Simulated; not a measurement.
**Preparing CaF2 (Fm-3m) as a host crystal**

Aim: the runs on the perfect crystal CaF2 (Fm-3m) that a defect calculation needs first.

Program: an electronic-structure code. Level of theory: plane-wave PAW DFT, PBEsol; relaxation of the host's cell and atoms; PAW set soft_1, in the first sound run; inputs show where later runs differ. Results are calculated unless marked as measured.

The experiments to compare with:

“Microwave characterisation of CaF2 at cryogenic temperatures using a dielectric resonator technique” (2012, arxiv:1209.0110) reports for CaF2, fluorite, by TE011 dielectric resonator (Bridgman-grown crystal machined into a cylinder, 81 K): static dielectric constant (real relative permittivity at 29.25 GHz, 81 K) 6.505 ± 0.026 [Microwave value at 29.25 GHz; uncertainty dominated by sample dimensions].

## (1) The structure

The structure is cubic, space group Fm-3m (No. 225). The conventional cell has a = 5.516 Å, b = 5.516 Å, c = 5.516 Å, α = 90.00°, β = 90.00°, γ = 90.00°. Ca has 8 F at 2.39 Å nearest. Nearest to F lie 4 Ca at 2.39 Å. Farther neighbours and most contacts between anions are not listed.

## (2) Host cell relaxation

Lattice and positions are set free, within the symmetry that the program keeps.

Contents of cell/input.yaml:

```yaml
crystal:
  lattice:
    - [0.0, 2.758026, 2.758026]
    - [2.758026, 0.0, 2.758026]
    - [2.758026, 2.758026, 0.0]
  atoms:
    - { symbol: Ca, position: [0.0, 0.0, 0.0] }
    - { symbol: F, position: [0.75, 0.75, 0.75] }
    - { symbol: F, position: [0.25, 0.25, 0.25] }
basis:
  ecutwfc: 420
  xc_grid: 2
hamiltonian:
  xc: pbesol
  pseudopotentials: { kind: paw, paw: { folder: soft_1 }, xc_functional: pbe }
kpoints:
  mp_grid: { grid: [9, 9, 9] }
scf:
  occupations: { method: fixed }
  max_iter: 100
relax:
  f_tol: 0.005
  max_steps: 60
  cell: {}
output:
  forces: true
  stress: true
checkpoint:
  write: "../cell.run"
  compress: false
  write_wavefunctions: false
  write_every: 100000
```

Started as:

```console
$ dft run input.yaml --threads 32 --pin off --max-ram 84787MiB --backend cuda --events-out ev --progress --plain --runs-dir out --max-vram 78GiB
```

Numbers of over 12 decimals in the logs are rounded to 6 here.

The program printed:

```text
[... repeated set-up lines and file paths are left out, and long positions are rounded to six places ...]
Engine: dft, aarch64-unknown-linux-gnu
Pseudopotentials: kind: paw
Pseudopotential: Ca, paw, valence charge 10, recommended cutoff 420 eV (normal), soft_1/Ca.paw
Pseudopotential: F, paw, valence charge 7, recommended cutoff 420 eV (normal), soft_1/F.paw
Functional definition: PBEsol
  exchange = pbesol_x
  correlation = pbesol_c
[...]
Crystal: 3 atoms, lattice volume = 41.959 Å³
Basis set: ecut = 420 eV, 869 PW (Γ), exchange–correlation on 54×54×54 points (8 copies of the dense FFT grid, shifted against one another)
Bands: 16, of which v1, the nominal top of the filled ones, is band 12 counted from 1 (11 counted from 0)
Symmetry: 48 space group operations
Space group: Fm-3m (ITA 225), of the structure as read, at distance tolerance 3.5e-5 Å
k-points: 35 of 729
Non-local potential: Ca, projectors of the file, l = 0: 3, l = 1: 2, l = 2: 2
Non-local potential: F, projectors of the file, l = 0: 2, l = 1: 2, l = 2: 1
PAW form: soft (Blöchl's): semilocal exchange-correlation on the pseudo side does not see the compensation charge
PAW frozen core: Ca, regenerated for the run's functional, and the local potential with it (the file was generated under x = pbe(κ = 0.804, μ = 0.219515), c = pbe(β = 0.066725))
PAW frozen core: F, regenerated for the run's functional, and the local potential with it (the file was generated under x = pbe(κ = 0.804, μ = 0.219515), c = pbe(β = 0.066725))
PAW one-centre angular grid: Ca, 110 points (default); XC on 64 Gauss nodes
PAW one-centre angular grid: F, 110 points (default); XC on 64 Gauss nodes
Initial density: superposition of atomic densities (chi_scale 0.1, normalization cell, long waves kept (reshape's long-wave potential 0.00 eV rms))
Initial wavefunctions: pseudopotential atomic-orbital guess
[...]
Functional: x = pbesol(κ = 0.804, μ = 0.123457), c = pbesol(β = 0.046)
SCF iter   1: F=—  HF=-3404.191610 eV  |Δ(HF+E_count)|=         —  Δρ=1.74e-1  dr2=1.20e1  Hψ=2774
preconditioner: auto → none  [insulator: Δε(μ)=3.941 eV  Ē_g=15.489 eV  n_scr=14 (ndim 8)  ℏωp=26.9 eV  f_vac=0.000  ε∞_Penn≈4.0]
SCF iter   2: F=—  HF=-3402.171154 eV  |Δ(HF+E_count)|=    2.02e0  Δρ=1.31e-1  dr2=4.55e0  Hψ=1725
[...]
SCF iter   8: F=-3400.868688 eV  HF=-3400.868688 eV  |Δ(HF+E_count)|=   8.15e-9  Δρ=2.28e-6  dr2=2.14e-9  Hψ=1943
SCF 1 converged in 8 iterations: F = -3400.868688 eV  dr2 = 2.14e-9
  greatest PAW one-centre occupation: 0.995 electrons in one spin orbital (limit 2), on the Ca atom at site 0 (counted from 0), in its partial waves of l = 0
relax step   1: F+E_penalty+E_count = -3400.86868831 eV  Δ(F+E_penalty+E_count) = +0.000e0 eV  max|allowed force component| = 5.011e-18 eV/Å  Δτ_max = 0.0000 Å  P = -4.033 GPa  Ω = 41.959 Å³  (8 SCF iters, dr2 threshold 1.00e-7 eV, accepted)
[... the SCF cycles and remarks between the steps are left out from here to the last step ...]
relax step   2: F+E_penalty+E_count = -3400.89935061 eV  Δ(F+E_penalty+E_count) = -3.066e-2 eV  max|allowed force component| = 4.626e-17 eV/Å  Δτ_max = 0.0000 Å  P = -0.492 GPa  Ω = 40.128 Å³  energy of the carried Pulay correction = +4.046e-3 eV  (6 SCF iters, dr2 threshold 3.00e-7 eV, accepted)
relax step   3: F+E_penalty+E_count = -3400.90024407 eV  Δ(F+E_penalty+E_count) = -8.935e-4 eV  max|allowed force component| = 3.816e-17 eV/Å  Δτ_max = 0.0000 Å  P = +0.038 GPa  Ω = 39.886 Å³  energy of the carried Pulay correction = +4.595e-3 eV  (5 SCF iters, dr2 threshold 3.00e-7 eV, accepted)
relax step   4: F+E_penalty+E_count = -3400.89706836 eV  Δ(F+E_penalty+E_count) = +3.176e-3 eV  max|allowed force component| = 3.624e-17 eV/Å  Δτ_max = 0.0000 Å  P = -0.163 GPa  Ω = 39.886 Å³  stress off target by 1.63e-1 GPa  SCF on the basis re-selected at this cell (its energy is not comparable with the rows above)  (6 SCF iters)
relax step   5: F+E_penalty+E_count = -3400.89726998 eV  Δ(F+E_penalty+E_count) = -2.016e-4 eV  max|allowed force component| = 3.893e-17 eV/Å  Δτ_max = 0.0000 Å  P = +0.002 GPa  Ω = 39.812 Å³  energy of the carried Pulay correction = +1.643e-4 eV  (5 SCF iters, dr2 threshold 6.68e-8 eV, accepted)
[...]
iter 1 solved again at ethr=1.48e-7 eV; its pass at ethr=3.10e-3 eV (dr2=3.56e-5 eV) is discarded
SCF iter   1: F=—  HF=-3400.897227 eV  |Δ(HF+E_count)|=         —  Δρ=1.35e-5  dr2=2.08e-8  Hψ=4346
[...]
SCF iter   2: F=—  HF=-3400.897141 eV  |Δ(HF+E_count)|=   8.60e-5  Δρ=7.73e-6  dr2=1.27e-8  Hψ=1020
SCF iter   3: F=—  HF=-3400.897141 eV  |Δ(HF+E_count)|=  1.56e-10  Δρ=4.18e-6  dr2=1.62e-9  Hψ=761
SCF iter   4: F=—  HF=-3400.897141 eV  |Δ(HF+E_count)|=   2.50e-9  Δρ=1.13e-6  dr2=3.17e-10  Hψ=980
SCF iter   5: F=—  HF=-3400.897141 eV  |Δ(HF+E_count)|=  6.32e-11  Δρ=4.29e-7  dr2=3.63e-11  Hψ=887
SCF iter   6: F=-3400.897141 eV  HF=-3400.897141 eV  |Δ(HF+E_count)|=  9.55e-12  Δρ=1.23e-7  dr2=1.94e-12  Hψ=3468
SCF 6 converged in 6 iterations: F = -3400.897141 eV  dr2 = 1.94e-12
relax step   6: F+E_penalty+E_count = -3400.89714134 eV  Δ(F+E_penalty+E_count) = +1.286e-4 eV  max|allowed force component| = 3.469e-17 eV/Å  Δτ_max = 0.0000 Å  P = -0.003 GPa  Ω = 39.812 Å³  stress off target by 3.27e-3 GPa  SCF on the basis re-selected at this cell (its energy is not comparable with the rows above)  (6 SCF iters)
basis re-selected at this cell: Δ(F+E_penalty+E_count) = +1.286e-4 eV, ΔP = -0.006 GPa vs the last step (what re-selecting the basis moved, of the pressure what is left beyond the Pulay correction that the steps carried, after the strain that the cell walked [...]
SCF converged after 6 iterations
Free energy (F): -3400.897141 eV
Harris-Foulkes:  -3400.897141 eV  (|F-HF|=3.64e-12)
Internal energy: -3400.897141 eV  (E = F + TS)
E sigma→0 (E₀):  -3400.897141 eV
Fermi energy:    3.422049 eV
--- Per-component energies (eV) ---
  E_band       = -182.006056
  E_kinetic    = 650.890421
  E_local      = -1779.052841  (includes V_loc(G=0)·N_el)
  E_nonlocal   = 265.962991
  E_hartree    = 627.022923
  E_xc         = -280.100739
  E_vxc        = -356.167814  (∫ρ·V_xc dr)
  E_paw        = -1239.869289  (= ΣΔE_a)
  E_vpaw       = -217.686043  (= ΣTr[D̂ρ^β])
  E_aug_tail   = 0.001394  (compensation charges beyond the density's cutoff)
  E_ewald      = -1645.955681
  E_core_change = 0.203680  (= ΣΔE_core)
  E_smearing   = -0.000000  (= −TS)
  E_closure    = -0.000000  (closes the sum)
  Σ components = -3400.897141   (vs F -3400.897141, Δ=0.00e0)
--- Forces (eV/Å), atoms counted from 1 ---
  atom   1  Ca     0.00000000    -0.00000000    -0.00000000
  atom   2  F     -0.00000000    -0.00000000    -0.00000000
  atom   3  F      0.00000000     0.00000000     0.00000000
  max |Σ_I F_I| component: 4.63e-18 eV/Å
--- Stress (GPa, compression-positive) ---
       -0.003266      -0.000000      -0.000000
       -0.000000      -0.003266       0.000000
       -0.000000      -0.000000      -0.003266
  P = ⅓ Tr σ = -0.0033 GPa (-0.033 kbar)
--- Band table (eV; the first three rows and the last of 35) ---
  k-point 0: bands = ["-32.2695", "-16.4313", "-15.6087", "-13.2934", [... 8 left out ...] "10.6866", "12.6561", "12.6561", "14.8497"]
  k-point 1: bands = ["-32.2649", "-16.4666", "-15.6423", "-13.2990", [... 8 left out ...] "11.0139", "12.6849", "12.6849", "14.7211"]
  [... further k-points left out ...]
--- Relaxed structure (4 steps of the walk, 4 accepted, 2 SCFs on fresh bases) ---
  F+E_penalty+E_count = -3400.89714134 eV   max|allowed force component| = 3.469e-17 eV/Å   (the final SCF, on the basis selected at the relaxed cell)
  cell:  # Å, volume = 39.8117 Å³
    - [0, 2.710151, 2.710151]
    - [2.710151, 0, 2.710151]
    - [2.710151, 2.710151, 0]
  atoms:
    - { symbol: Ca, position: [0, 0, 0] }
    - { symbol: F, position: [0.75, 0.75, 0.75] }
    - { symbol: F, position: [0.25, 0.25, 0.25] }
```

Elapsed: 2.5 s, on 1 × NVIDIA GB200 with 32 threads of Arm Neoverse V2, shared host; peak memory 0.84 GiB.

Relaxation path:

```
step  energy less that of the first step (eV)  largest force component (eV/Å)  pressure (GPa)  volume (Å³)
   1                                   0.0000                          0.0000           -4.03        41.96
   2                                  -0.0307                          0.0000           -0.49        40.13
   3                                  -0.0316                          0.0000            0.04        39.89
   4                                  -0.0284                          0.0000           -0.16        39.89
   5                                  -0.0286                          0.0000            0.00        39.81
  6*                                  -0.0285                          0.0000            0.00        39.81
```

Relaxation steps marked * repeat the geometry before them on a plane-wave basis chosen anew for their cell, so energy and pressure can jump there. The log counts 2 steps on a newly chosen plane-wave basis, not all of them marked here; energy and pressure can jump at such steps.

The run keeps the 48 symmetry operations that it works with, so distortions that break them were not tested.

```
conventional cell, symmetrised  before  after  change
                         a (Å)   5.516  5.420  -1.7 %
                         b (Å)   5.516  5.420  -1.7 %
                         c (Å)   5.516  5.420  -1.7 %
              volume (Å³/atom)   13.99  13.27  -5.1 %
```

Final coordinates:

```
Ca F
1.0
     0.00000    2.71015    2.71015
     2.71015    0.00000    2.71015
     2.71015    2.71015    0.00000
Ca F
1 2
Direct
  0.00000 0.00000 0.00000
  0.75000 0.75000 0.75000
  0.25000 0.25000 0.25000
```

Numbers from this step:

| Item | Value |
| --- | --- |
| pressure | -0.003266 GPa |

The relaxation ends with a pressure of 0.00 GPa.

## (3) Dielectric tensors of the host

The response to a uniform electric field gives the electronic dielectric tensor.

This step: plane-wave PAW DFPT, PBEsol; dielectric tensors, Born charges and zone-centre modes of the host; PAW set soft_1.

Contents of eps/input.yaml:

```yaml
crystal:
  lattice:
    - [0.0, 2.710151393, 2.710151393]
    - [2.710151393, 0.0, 2.710151393]
    - [2.710151393, 2.710151393, 0.0]
  atoms:
    - { symbol: Ca, position: [0.0, 0.0, 0.0] }
    - { symbol: F, position: [0.75, 0.75, 0.75] }
    - { symbol: F, position: [0.25, 0.25, 0.25] }
basis:
  ecutwfc: 420
hamiltonian:
  xc: pbesol
  pseudopotentials: { kind: paw, paw: { folder: soft_1 }, xc_functional: pbe }
kpoints:
  mp_grid: { grid: [8, 8, 8] }
scf:
  occupations: { method: fixed }
  max_iter: 100
phonons:
  method: dfpt
  dielectric: true
  rigid_motions: translations
```

The program printed:

```text
[...]
device memory: the entry about to start is reckoned to put 1.5 GiB on a device that reports 172.0 GiB free (of which the cap on the GPU budget leaves the run 78.0 GiB)
GPU FFT provider: cuFFT
GPU libraries: cuBLAS 13.8.1, cuFFT 12.4.0, cuSOLVER 12.3.2
GPU matrix products: emulated (plane waves: as basis.precision tells), large ones in fixed point in workspaces of 1.00 GiB
Crystal: 3 atoms, lattice volume = 39.812 Å³
Basis set: ecut = 420 eV, 749 PW (Γ), exchange–correlation on 54×54×54 points (8 copies of the dense FFT grid, shifted against one another)
Bands: 16, of which v1, the nominal top of the filled ones, is band 12 counted from 1 (11 counted from 0)
Symmetry: 48 space group operations
k-points: 95 of 512 (irreducible under 4 space group operations, time reversal used)
[...]
GPU buffer pool allocated for 19683 grid points (all kernels)
GPU transforms: local potential and band sums: pruned to the plane-wave sphere, on 25×25×25
[...]
SCF iter   1: F=—  HF=-3404.145879 eV  |Δ(HF+E_count)|=         —  Δρ=1.73e-1  dr2=1.13e1  Hψ=7534
[...]
SCF iter   9: F=-3400.897059 eV  HF=-3400.897059 eV  |Δ(HF+E_count)|=  5.69e-10  Δρ=6.47e-8  dr2=7.58e-13  Hψ=10675
SCF 1 converged in 9 iterations: F = -3400.897059 eV  dr2 = 7.58e-13
[...]
the response reads at least the filled bands of the reference SCF and the lowest empty band at each k-point, and that SCF's band table does not vouch for those bands. The notice of the band table in this run's record says why
DFPT response loops at Γ: preconditioner auto → none (the input reference at scf.mixing.eps_inf says where Resta's filter doesn't serve); β = 0.50; Broyden in place of MSR1
SCF converged after 9 iterations
Free energy (F): -3400.897059 eV
[...]
Internal energy: -3400.897059 eV  (E = F + TS)
E sigma→0 (E₀):  -3400.897059 eV
Fermi energy:    3.440764 eV
[...]
--- Band table (eV; the first three rows and the last of 95) ---
[...]
[... further k-points left out ...]
--- Phonons (Γ-DFPT): 2 representative perturbations + reference, on 95 of 512 k-points (Σ response iterations 12) ---
  k mesh reduced under 4 symmetry operations, with k and −k counted as one. Each operation leaves every solved perturbation unchanged. A smaller set is not considered because the run solves the response to a homogeneous field
  ASR residual: 4.906e-5 → 0.000e0 eV/Å²; symmetrization residual: 1.834e-6 eV/Å²
  ASR residual per site (eV/Å²): 2.43e-5 4.91e-5 4.91e-5
  Γ frequencies (cm⁻¹): 0.00 0.00 0.00 249.06 249.06 249.06 318.70 318.70 318.70
  ε∞ (high-frequency dielectric tensor):
        2.323724    -0.000000    -0.000000
        0.000000     2.323724     0.000000
        0.000000    -0.000000     2.323724
  ε⁰ (static dielectric tensor: ions relaxed, cell fixed):
        8.084303     0.000000    -0.000000
        0.000000     8.084303     0.000000
       -0.000000     0.000000     8.084303
  ε⁰ − ε∞ (ionic part):
        5.760579     0.000000    -0.000000
        0.000000     5.760579     0.000000
       -0.000000     0.000000     5.760579
  softest optical mode at Γ: 249.06 cm⁻¹; the repairs (sum rule, projections) moved no ω² at Γ by more than (0.97 cm⁻¹)²
  Born effective charges Z* (e; rows j = field, columns β = displacement):
    site 0:
         2.37463    0.00000   -0.00000
        -0.00000    2.37463   -0.00000
         0.00000    0.00000    2.37463
    site 1:
        -1.18731   -0.00000    0.00000
         0.00000   -1.18731    0.00000
         0.00000   -0.00000   -1.18731
    site 2:
        -1.18731    0.00000    0.00000
         0.00000   -1.18731    0.00000
         0.00000   -0.00000   -1.18731
  Z* charge neutrality: 3.634e-6 e pre-enforcement
  k-mesh period / interband length: 30.7 Å / 0.87 Å = 35.38 at k = (0.0000, 0.0000, 0.0000), direct gap 7.507 eV — 14 or more, which is no proof of convergence
  optical modes at Γ without the LO–TO term, one row a degenerate level:
      ω (cm⁻¹)  modes    IR ((D/Å)²/amu)
        249.06      3            20.0094
        318.70      3             0.0000
  optical modes at Γ + LO–TO along q̂ = [1.0000, 0.0000, 0.0000]:
      ω (cm⁻¹)  modes    IR ((D/Å)²/amu)
        249.06      2            13.3396
        318.70      3             0.0000
        464.54      1             6.6698
  optical modes at Γ + LO–TO along q̂ = [0.0000, 1.0000, 0.0000]:
      ω (cm⁻¹)  modes    IR ((D/Å)²/amu)
        249.06      2            13.3396
        318.70      3             0.0000
        464.54      1             6.6698
  optical modes at Γ + LO–TO along q̂ = [0.0000, 0.0000, 1.0000]:
      ω (cm⁻¹)  modes    IR ((D/Å)²/amu)
        249.06      2            13.3396
        318.70      3             0.0000
        464.54      1             6.6698
```

The job ended after 5.2 s (1 × NVIDIA GB200 with 32 threads; peak memory 1.2 GiB).

In the SCF lines HF is the Harris–Foulkes energy and dr2 the Hartree energy of the density residual, in eV; the loop may stop once dr2 is under the threshold and the program's other checks hold. Hψ counts applications of the Hamiltonian.

Electronic dielectric tensor:

```
2.32 0.00 0.00
0.00 2.32 0.00
0.00 0.00 2.32
```

Static dielectric tensor:

```
8.08 0.00 0.00
0.00 8.08 0.00
0.00 0.00 8.08
```

The electronic dielectric tensor is isotropic, 2.32. The static dielectric tensor is isotropic, 8.08.

[end of part 1 of 2]

[Logs are printed without paths, hosts, clocks, repeated set-up lines and the standing remarks that a program may print on its own settings, such as how far it seeks lower states.]

[Hosts, paths, dates, database ids (printed as entryN), source tags and the programs' standing remarks are cut or masked in the printed files.]

[Runs of the host that timed out are not shown.]

[For some hosts the program warned that the k-mesh of the response run may be too coarse for force constants and the static dielectric constant; such warnings are not always shown.]
